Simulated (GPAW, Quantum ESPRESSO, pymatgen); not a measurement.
# How much do settings and programs move the PBE cell of V3Si?

The experiment: a structure determination of V3Si (Physica Status Solidi, Sectio A: Applied Research 44 499 1977; from the Crystallography Open Database) gives coordinates of symmetry Pm-3n and, in the standard setting, a = 4.7249 Å; the temperature isn't stated. Of 3 other database entries left by a screen for date, conditions and known doubts (one for each paper, copies merged, outliers from papers on other subjects dropped), 3 agree within 0.3 % on the edges; their volumes differ by -0.2 to +0.8 %. An edge of 4.7243 Å at 300 K is reported in arxiv:2309.11055. The runs start from another database entry of the same phase, one of these (a = 4.7320 Å). The calculations give a static lattice, without the thermal and zero-point expansion that the measured cell holds, so a cell somewhat smaller than measured can be the better one. Before PBE is judged against this, how far do numerical settings and the program move its result?

Main program and level: Quantum ESPRESSO 7.5; plane-wave DFT, scalar-relativistic, without spin-orbit coupling; levels PBE, program as each step says.

### 1. Set-up

The structure is cubic, space group Pm-3n (No. 223). Conventional cell: a = 4.732 Å, b = 4.732 Å, c = 4.732 Å, α = 90.00°, β = 90.00°, γ = 90.00°. V has 2 V at 2.37 Å and 4 Si at 2.65 Å nearest. Nearest to Si lie 12 V at 2.65 Å. Farther neighbours are not listed.

### 2. PBE, the base run (Quantum ESPRESSO, GBRV 1.5 ultrasoft)

PBE is the base level; it sets the cell against which the other runs are read. The cutoff is 544 eV.

Input file pw.in:

```
&control
  calculation = 'vc-relax'
  pseudo_dir = './'
  outdir = './tmp'
  disk_io = 'none'
  tstress = .true.
  tprnfor = .true.
  forc_conv_thr = 3.89e-04
  etot_conv_thr = 1.0e-4
  nstep = 60
/
&system
  ibrav = 0
  nat = 8
  ntyp = 2
  ecutwfc = 40
  ecutrho = 240
  occupations = 'smearing'
  smearing = 'fd'
  degauss = 0.00367
  nspin = 2
  starting_magnetization(1) = 0.40
/
&electrons
  conv_thr = 4.0e-08
  mixing_beta = 0.4
  electron_maxstep = 120
/
&ions
/
&cell
  press_conv_thr = 0.15
/
ATOMIC_SPECIES
  V 50.941 v_pbe_v1.4.uspp.F.UPF
  Si 28.085 si_pbe_v1.uspp.F.UPF
CELL_PARAMETERS angstrom
  4.73200000 0.00000000 0.00000000
  0.00000000 4.73200000 0.00000000
  0.00000000 0.00000000 4.73200000
ATOMIC_POSITIONS crystal
  V 0.25000000 0.00000000 0.50000000
  V 0.50000000 0.75000000 0.00000000
  V 0.75000000 0.00000000 0.50000000
  V 0.50000000 0.25000000 0.00000000
  V 0.00000000 0.50000000 0.75000000
  V 0.00000000 0.50000000 0.25000000
  Si 0.00000000 0.00000000 0.00000000
  Si 0.50000000 0.50000000 0.50000000
K_POINTS automatic
  7 7 7 0 0 0
```

Launch:

```sh
$ OMP_NUM_THREADS=1 mpirun -n 4 pw.x -nk 4 -in pw.in > pw.x.log
```

Output:

```text
Program PWSCF v.7.5 starts

     This program is part of the open-source Quantum ESPRESSO suite
     for quantum simulation of materials; please cite
         "P. Giannozzi et al., J. Phys.:Condens. Matter 21 395502 (2009);
         "P. Giannozzi et al., J. Phys.:Condens. Matter 29 465901 (2017);
         "P. Giannozzi et al., J. Chem. Phys. 152 154105 (2020);
          URL
     in publications or presentations arising from this work. More details at

     Parallel version (MPI & OpenMP), running on       4 processor cores
     Number of MPI processes:                 4
     Threads/MPI process:                     1

     MPI processes distributed on     1 nodes
     161166 MiB available memory on the printing compute node when the environment starts

     Current dimensions of program PWSCF are:
     Max number of different atomic species (ntypx) = 10
     Max number of k-points (npk) =  40000
     Max angular momentum in pseudopotentials (lmaxx) =  4
     Message from routine setup:
     using ibrav=0 with symmetry is DISCOURAGED, use correct ibrav instead

     K-points division:     npool     =       4
     Subspace diagonalization in iterative solution of the eigenvalue problem:
     a serial algorithm will be used

     G-vector sticks info
     --------------------
     sticks:   dense  smooth     PW     G-vecs:    dense   smooth      PW
     Sum        1533    1009    293                45025    24405    3887

     Using Slab Decomposition

     bravais-lattice index     =            0
     lattice parameter (alat)  =       8.9422  a.u.
     unit-cell volume          =     715.0408 (a.u.)^3
     number of atoms/cell      =            8
     number of atomic types    =            2
     number of electrons       =        86.00
     number of Kohn-Sham states=           52
     kinetic-energy cutoff     =      40.0000  Ry
     charge density cutoff     =     240.0000  Ry
     scf convergence threshold =      4.0E-08
     mixing beta               =       0.4000
     number of iterations used =            8  plain     mixing
     energy convergence thresh.=      1.0E-04
     force convergence thresh. =      3.9E-04
     press convergence thresh. =      1.5E-01
     Exchange-correlation= SLA  PW   PBE  PBE
                           (   1   4   3   4   0   0   0)
     nstep                     =           60

     celldm(1)=   8.942184  celldm(2)=   0.000000  celldm(3)=   0.000000
     celldm(4)=   0.000000  celldm(5)=   0.000000  celldm(6)=   0.000000

     crystal axes: (cart. coord. in units of alat)
               a(1) = (   1.000000   0.000000   0.000000 )
               a(2) = (   0.000000   1.000000   0.000000 )
               a(3) = (   0.000000   0.000000   1.000000 )

     reciprocal axes: (cart. coord. in units 2 pi/alat)
               b(1) = (  1.000000  0.000000  0.000000 )
               b(2) = (  0.000000  1.000000  0.000000 )
               b(3) = (  0.000000  0.000000  1.000000 )

     PseudoPot. # 1 for V  read from file:
     ./v_pbe_v1.4.uspp.F.UPF
     Pseudo is Ultrasoft + core correction, Zval = 13.0
     Generated by new atomic code, or converted to UPF format
     Using radial grid of  853 points,  6 beta functions with:
                l(1) =   0
                l(2) =   0
                l(3) =   1
                l(4) =   1
                l(5) =   2
                l(6) =   2
     Q(r) pseudized with  8 coefficients,  rinner =    1.100   1.100   1.100
                                                       1.100   1.100

     PseudoPot. # 2 for Si read from file:
     ./si_pbe_v1.uspp.F.UPF
     Pseudo is Ultrasoft + core correction, Zval =  4.0
     Generated by new atomic code, or converted to UPF format
     Using radial grid of  899 points,  6 beta functions with:
                l(1) =   0
                l(2) =   0
                l(3) =   1
                l(4) =   1
[...]
Q(r) pseudized with  8 coefficients,  rinner =    0.900   0.900   0.900
                                                       0.900   0.900

     atomic species   valence    mass     pseudopotential
     V                13.00    50.94100     V ( 1.00)
     Si                4.00    28.08500     Si( 1.00)

     Starting magnetic structure
     atomic species   magnetization
     V               0.400
     Si              0.000

     48 Sym. Ops., with inversion, found (24 have fractional translation)

   Cartesian axes

     site n.     atom                  positions (alat units)
         1        V      tau(   1) = (   0.2500000   0.0000000   0.5000000  )
         2        V      tau(   2) = (   0.5000000   0.7500000   0.0000000  )
         3        V      tau(   3) = (   0.7500000   0.0000000   0.5000000  )
         4        V      tau(   4) = (   0.5000000   0.2500000   0.0000000  )
         5        V      tau(   5) = (   0.0000000   0.5000000   0.7500000  )
         6        V      tau(   6) = (   0.0000000   0.5000000   0.2500000  )
         7        Si     tau(   7) = (   0.0000000   0.0000000   0.0000000  )
         8        Si     tau(   8) = (   0.5000000   0.5000000   0.5000000  )

     number of k points=    20  Fermi-Dirac smearing, width (Ry)=  0.0037
     [... k-point list left out ...]

[...]
2        V      tau(   2) = (   0.4966207   0.7449310   0.0000000  )
         3        V      tau(   3) = (   0.7449310   0.0000000   0.4966207  )
         4        V      tau(   4) = (   0.4966207   0.2483103   0.0000000  )
         5        V      tau(   5) = (   0.0000000   0.4966207   0.7449310  )
         6        V      tau(   6) = (   0.0000000   0.4966207   0.2483103  )
         7        Si     tau(   7) = (   0.0000000   0.0000000   0.0000000  )
         8        Si     tau(   8) = (   0.4966207   0.4966207   0.4966207  )

     number of k points=    20  Fermi-Dirac smearing, width (Ry)=  0.0037
     [... k-point list left out ...]

     Dense  grid:    43819 G-vectors     FFT dimensions: (  48,  48,  48)

     Smooth grid:    23847 G-vectors     FFT dimensions: (  36,  36,  36)

     Estimated max dynamical RAM per process >     117.43 MB

     Estimated total dynamical RAM >     405.54 MB

     Check: negative core charge=   -0.000007
     Generating pointlists ...

     Initial potential from superposition of free atoms

     starting charge      85.9913, renormalised to      86.0000

[...]
Starting wfcs are   68 randomized atomic wfcs

[...]
per-process dynamical memory:   101.7 Mb

     Self-consistent Calculation

[...]
c_bands:  3 eigenvalues not converged
     c_bands:  3 eigenvalues not converged
     c_bands:  2 eigenvalues not converged
     c_bands:  3 eigenvalues not converged
     c_bands:  2 eigenvalues not converged
     c_bands:  2 eigenvalues not converged
     c_bands:  1 eigenvalues not converged
[...]
total energy              =    -889.91894025 Ry
[...]
iteration #  8     ecut=    40.00 Ry     beta= 0.40
     Davidson diagonalization with overlap
     ethr =  8.88E-09,  avg # of iterations =  4.1

[...]
total cpu time spent up to now is      180.3 secs

     total energy              =    -889.91893844 Ry
     estimated scf accuracy    <       0.00002104 Ry

     total magnetization       =    -0.00 Bohr mag/cell
     absolute magnetization    =     0.00 Bohr mag/cell

     iteration #  9     ecut=    40.00 Ry     beta= 0.40
     Davidson diagonalization with overlap
     ethr =  8.88E-09,  avg # of iterations =  4.0

[...]
total cpu time spent up to now is      183.9 secs

     total energy              =    -889.91894322 Ry
     estimated scf accuracy    <       0.00000055 Ry

     total magnetization       =    -0.00 Bohr mag/cell
     absolute magnetization    =     0.00 Bohr mag/cell

     iteration # 10     ecut=    40.00 Ry     beta= 0.40
     Davidson diagonalization with overlap
     ethr =  6.34E-10,  avg # of iterations =  3.4

     negative rho (up, down):  5.073E-03 5.072E-03

     total cpu time spent up to now is      186.9 secs

     total energy              =    -889.91894336 Ry
     estimated scf accuracy    <          1.9E-09 Ry

     total magnetization       =    -0.00 Bohr mag/cell
     absolute magnetization    =     0.00 Bohr mag/cell

     iteration # 11     ecut=    40.00 Ry     beta= 0.40
     Davidson diagonalization with overlap
     ethr =  2.20E-12,  avg # of iterations =  6.9

     negative rho (up, down):  5.073E-03 5.072E-03

     total cpu time spent up to now is      191.7 secs

     total energy              =    -889.91894337 Ry
     estimated scf accuracy    <          6.4E-09 Ry

     total magnetization       =    -0.00 Bohr mag/cell
     absolute magnetization    =     0.00 Bohr mag/cell

     iteration # 12     ecut=    40.00 Ry     beta= 0.40
     Davidson diagonalization with overlap
     ethr =  2.20E-12,  avg # of iterations =  4.5

     negative rho (up, down):  5.073E-03 5.072E-03

     Magnetic moment per site  (integrated on atomic sphere of radius R)
[...]
atom   4 (R=0.206)  charge= 10.8077  magn= -0.0001
     atom   5 (R=0.206)  charge= 10.8077  magn= -0.0001
     atom   6 (R=0.206)  charge= 10.8077  magn= -0.0001
     atom   7 (R=0.231)  charge=  2.6010  magn=  0.0000
     atom   8 (R=0.231)  charge=  2.6010  magn=  0.0000

     total cpu time spent up to now is      195.6 secs

     End of self-consistent calculation
     [... eigenvalues left out ...]
     the Fermi energy is    15.8446 ev

!    total energy              =    -889.91894337 Ry
     estimated scf accuracy    <          1.8E-10 Ry
     smearing contrib. (-TS)   =      -0.00828409 Ry
     internal energy E=F+TS    =    -889.91065928 Ry

     The total energy is F=E-TS. E is the sum of the following terms:
     one-electron contribution =    -328.22373230 Ry
     hartree contribution      =     205.35876975 Ry
     xc contribution           =    -126.98817567 Ry
     ewald contribution        =    -640.05752107 Ry

     total magnetization       =    -0.00 Bohr mag/cell
     absolute magnetization    =     0.00 Bohr mag/cell

     convergence has been achieved in  12 iterations

     negative rho (up, down):  5.073E-03 5.072E-03

     Forces acting on atoms (cartesian axes, Ry/au):

[...]
atom    4 type  1   force =     0.00000000   -0.00000000    0.00000000
     atom    5 type  1   force =     0.00000000    0.00000000    0.00000000
     atom    6 type  1   force =     0.00000000    0.00000000    0.00000000
     atom    7 type  2   force =     0.00000000    0.00000000    0.00000000
     atom    8 type  2   force =     0.00000000    0.00000000    0.00000000

     Total force =     0.000000     Total SCF correction =     0.000000

     Computing stress (Cartesian axis) and pressure

     negative rho (up, down):  5.073E-03 5.072E-03
          total   stress  (Ry/bohr**3)                   (kbar)     P=        0.11
   0.00000076   0.00000000   0.00000000            0.11        0.00        0.00
   0.00000000   0.00000076   0.00000000            0.00        0.11        0.00
   0.00000000   0.00000000   0.00000076            0.00        0.00        0.11

     Message from routine punch:
     Nothing written, as per user request (disk_io='none')

     [... timings left out ...]
=------------------------------------------------------------------------------=
   JOB DONE.
=------------------------------------------------------------------------------=
```

Wall time 3.3 min (4 MPI ranks of Arm Neoverse V1, shared host); peak memory 0.63 GiB; 13 min of CPU time.

The steps of the relaxation:

| step | energy less that of the first step (eV) | largest force (eV/Å) | volume (Å³) |
| --- | --- | --- | --- |
| 1 | 0.0000 | 0.0000 | 105.96 |
| 2 | -0.0253 | 0.0000 | 103.92 |
| 3 | -0.0254 | 0.0000 | 103.84 |
| 4 | -0.0254 | 0.0000 | 103.82 |
| 5 | -0.0252 | 0.0000 | 103.82 |

| conventional cell, symmetrised | before | after | change |
| --- | --- | --- | --- |
| a (Å) | 4.732 | 4.700 | -0.7 % |
| b (Å) | 4.732 | 4.700 | -0.7 % |
| c (Å) | 4.732 | 4.700 | -0.7 % |
| volume (Å³/atom) | 13.24 | 12.98 | -2.0 % |

The relaxed structure:

```xyz
8
Lattice="4.7000 0.0000 0.0000 0.0000 4.7000 0.0000 0.0000 0.0000 4.7000" Properties=species:S:1:pos:R:3 pbc="T T T"
V     1.1750    0.0000    2.3500
V     2.3500    3.5250    0.0000
V     3.5250    0.0000    2.3500
V     2.3500    1.1750    0.0000
V     0.0000    2.3500    3.5250
V     0.0000    2.3500    1.1750
Si    0.0000    0.0000    0.0000
Si    2.3500    2.3500    2.3500
```

Quantum ESPRESSO ends a cell relaxation with one calculation on a basis chosen anew, whose energy isn't comparable with those of the walk. The program keeps the symmetry of the start, so no distortion to lower symmetry was tested.

Conventional cell: a = 4.7000 Å (-0.53 %); volume 12.978 Å³ an atom; the starting moments died out.

PBE: volume error -1.6 %.

### 3. PBE, k-mesh 4×4×4

This run takes the base input with another k-mesh, to see whether the cell has converged in Brillouin-zone sampling.

Edit pw.in of step 2 so:

```diff
@@ -50,2 +50,2 @@
 K_POINTS automatic
-  7 7 7 0 0 0
+  4 4 4 0 0 0
```

Output:

```text
[banner, memory and clock lines left out]
Program PWSCF v.7.5 starts

          URL

     Message from routine setup:
     using ibrav=0 with symmetry is DISCOURAGED, use correct ibrav instead

     G-vector sticks info

     bravais-lattice index     =            0
     lattice parameter (alat)  =       8.9422  a.u.
     unit-cell volume          =     715.0408 (a.u.)^3
     number of atoms/cell      =            8
[...]
Computing stress (Cartesian axis) and pressure

     negative rho (up, down):  5.061E-03 5.061E-03
          total   stress  (Ry/bohr**3)                   (kbar)     P=        0.05
[...]
0.00000000   0.00000031   0.00000000            0.00        0.05        0.00
   0.00000000   0.00000000   0.00000031            0.00        0.00        0.05

     Message from routine punch:
     Nothing written, as per user request (disk_io='none')

     [... timings left out ...]
[key lines of the parts left out:]
!    total energy              =    -889.92143481 Ry
total magnetization       =    -0.00 Bohr mag/cell
the Fermi energy is    15.8967 ev
convergence has been achieved in  14 iterations
```

Run time: 1.8 min. Hardware: 4 MPI ranks; peak memory 0.59 GiB.

Conventional cell: a = 4.6965 Å (-0.60 %); volume 12.949 Å³ an atom; the starting moments died out.

PBE, k-mesh 4×4×4: volume error -1.8 %, against -1.6 % for PBE; the edges move by 0.08 % at most.

### 4. PBE, cutoff 735 eV

This run takes the base input with another plane-wave cutoff, for wavefunctions and density alike. Stress converges more slowly with the basis than energy does, so cells feel a low cutoff first.

Edit pw.in of step 3 so:

```diff
@@ -15,4 +15,4 @@
   ntyp = 2
-  ecutwfc = 40
-  ecutrho = 240
+  ecutwfc = 54
+  ecutrho = 324
   occupations = 'smearing'
@@ -50,2 +50,2 @@
 K_POINTS automatic
-  4 4 4 0 0 0
+  7 7 7 0 0 0
```

Output:

```text
[banner, memory and clock lines left out]
Program PWSCF v.7.5 starts

          URL

     Message from routine setup:
     using ibrav=0 with symmetry is DISCOURAGED, use correct ibrav instead

     G-vector sticks info

     bravais-lattice index     =            0
     lattice parameter (alat)  =       8.9422  a.u.
     unit-cell volume          =     715.0408 (a.u.)^3
     number of atoms/cell      =            8
[...]
Computing stress (Cartesian axis) and pressure

     negative rho (up, down):  4.077E-03 4.077E-03
          total   stress  (Ry/bohr**3)                   (kbar)     P=        0.16
[...]
0.00000000   0.00000111   0.00000000            0.00        0.16        0.00
   0.00000000   0.00000000   0.00000111            0.00        0.00        0.16

     Message from routine punch:
     Nothing written, as per user request (disk_io='none')

     [... timings left out ...]
[key lines of the parts left out:]
!    total energy              =    -889.91954118 Ry
total magnetization       =    -0.00 Bohr mag/cell
the Fermi energy is    15.8462 ev
convergence has been achieved in  13 iterations
```

The job ended after 5.8 min (4 MPI ranks; peak memory 0.83 GiB).

Conventional cell: a = 4.6998 Å (-0.53 %); volume 12.977 Å³ an atom; the starting moments died out.

PBE, cutoff 735 eV: volume error -1.6 %, against -1.6 % for PBE; the edges move by 0.00 % at most.

### 5. PBE, cutoff 408 eV

This run takes the base input with another plane-wave cutoff, for wavefunctions and density alike. Stress converges more slowly with the basis than energy does, so cells feel a low cutoff first.

Edit pw.in of step 4 so:

```diff
@@ -15,4 +15,4 @@
   ntyp = 2
-  ecutwfc = 54
-  ecutrho = 324
+  ecutwfc = 30
+  ecutrho = 180
   occupations = 'smearing'
```

Output:

```text
[banner, memory and clock lines left out]
Program PWSCF v.7.5 starts

          URL

     Message from routine setup:
     using ibrav=0 with symmetry is DISCOURAGED, use correct ibrav instead

     G-vector sticks info

     bravais-lattice index     =            0
     lattice parameter (alat)  =       8.9422  a.u.
     unit-cell volume          =     715.0408 (a.u.)^3
     number of atoms/cell      =            8
[...]
Computing stress (Cartesian axis) and pressure

     negative rho (up, down):  8.838E-03 8.838E-03
          total   stress  (Ry/bohr**3)                   (kbar)     P=      -33.06
[...]
0.00000000  -0.00022475   0.00000000            0.00      -33.06        0.00
   0.00000000   0.00000000  -0.00022475            0.00        0.00      -33.06

     Message from routine punch:
     Nothing written, as per user request (disk_io='none')

     [... timings left out ...]
[key lines of the parts left out:]
!    total energy              =    -889.87031476 Ry
total magnetization       =    -0.00 Bohr mag/cell
the Fermi energy is    16.4157 ev
convergence has been achieved in  13 iterations
```

It took 1.9 min on 4 MPI ranks; peak memory 0.47 GiB.

Conventional cell: a = 4.6511 Å (-1.56 %); volume 12.577 Å³ an atom; the starting moments died out.

PBE, cutoff 408 eV: volume error -4.6 %, against -1.6 % for PBE; the final pressure is -3.31 GPa.

The run started with spin, lost its moment and ended off zero pressure; the cause wasn't traced, so it is left out of the comparison.

(Continued in part 2 of 2.)

[Logs are printed without paths, hosts, clocks, repeated set-up lines and the standing remarks that a program may print on its own settings, such as how far it seeks lower states.]

[Hosts, paths, dates, database ids (printed as entryN), source tags and the programs' standing remarks are cut or masked in the printed files.]

[Quantum ESPRESSO's closing line is left out.]
